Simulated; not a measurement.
Planning a run of the program on CaTiO3 (Perovskite). The input:

```yaml
crystal:
  lattice:
    - [5.44, 0.0, 0.0]
    - [0.0, 7.639, 0.0]
    - [0.0, 0.0, 5.38]
  atoms:
    - { symbol: Ca, position: [0.0356, 0.25, 0.00648] }
    - { symbol: Ca, position: [0.9644, 0.75, 0.99352] }
    - { symbol: Ca, position: [0.4644, 0.75, 0.50648] }
    - { symbol: Ca, position: [0.5356, 0.25, 0.49352] }
    - { symbol: Ti, position: [0.5, 0.0, 0.0] }
    - { symbol: Ti, position: [0.5, 0.5, 0.0] }
    - { symbol: Ti, position: [0.0, 0.0, 0.5] }
    - { symbol: Ti, position: [0.0, 0.5, 0.5] }
    - { symbol: O, position: [0.9839, 0.25, 0.5711] }
    - { symbol: O, position: [0.0161, 0.75, 0.4289] }
    - { symbol: O, position: [0.5161, 0.75, 0.0711] }
    - { symbol: O, position: [0.4839, 0.25, 0.9289] }
    - { symbol: O, position: [0.2888, 0.0373, 0.2897] }
    - { symbol: O, position: [0.7112, 0.5373, 0.7103] }
    - { symbol: O, position: [0.2112, 0.9627, 0.7897] }
    - { symbol: O, position: [0.7888, 0.4627, 0.2103] }
    - { symbol: O, position: [0.7112, 0.9627, 0.7103] }
    - { symbol: O, position: [0.2888, 0.4627, 0.2897] }
    - { symbol: O, position: [0.7888, 0.0373, 0.2103] }
    - { symbol: O, position: [0.2112, 0.5373, 0.7897] }
kpoints:
  mp_grid: { grid: [4, 4, 4] }
  band_path:
    path:
      - [0.0, 0.0, 0.0]
      - [0.5, 0.0, 0.0]
      - [0.5, 0.5, 0.0]
      - [0.0, 0.5, 0.0]
      - [0.0, 0.0, 0.5]
      - [0.5, 0.0, 0.5]
      - [0.5, 0.5, 0.5]
      - [0.0, 0.5, 0.5]
    npoints: 1
hamiltonian:
  xc: hse06
scf:
  occupations: { method: fixed }
  n_extra_bands: 10
output:
  eigenvalues: true
```

```sh
dft run input.yaml --threads 24 --pin off --max-ram 82944MiB --backend cuda --events-out ev --progress --plain --runs-dir out --devices 1 --max-vram 78GiB
```

**Question.** How long will it take on 1 × NVIDIA GB200 (shared by 2 runs) with 24 threads of Arm Neoverse V2, shared host, and how much memory?

It took 29 s; on shared hardware allow 14 s to 57 s. Peak host memory was 2.6 GiB. The sizes that set the cost: 4351 plane waves a state, 27 irreducible k points and 14 SCF cycles.

Exact exchange couples every pair of k points and filled bands, so it costs far more than a semilocal run.

[Paths, hosts, dates, memory and timing lines, banners, echoed tables and standing remarks are left out of the program output.]

[Logs are printed without paths, hosts, clocks, repeated set-up lines and the standing remarks that a program may print on its own settings, such as how far it seeks lower states.]

[Runs of the session that timed out or met a known fault of the program may be left out.]

[Cells called generated may have been cut or substituted from an entry of the Crystallography Open Database or the Materials Project.]

[Hosts, paths, dates, database ids (printed as entryN), source tags and the programs' standing remarks are cut or masked in the printed files.]
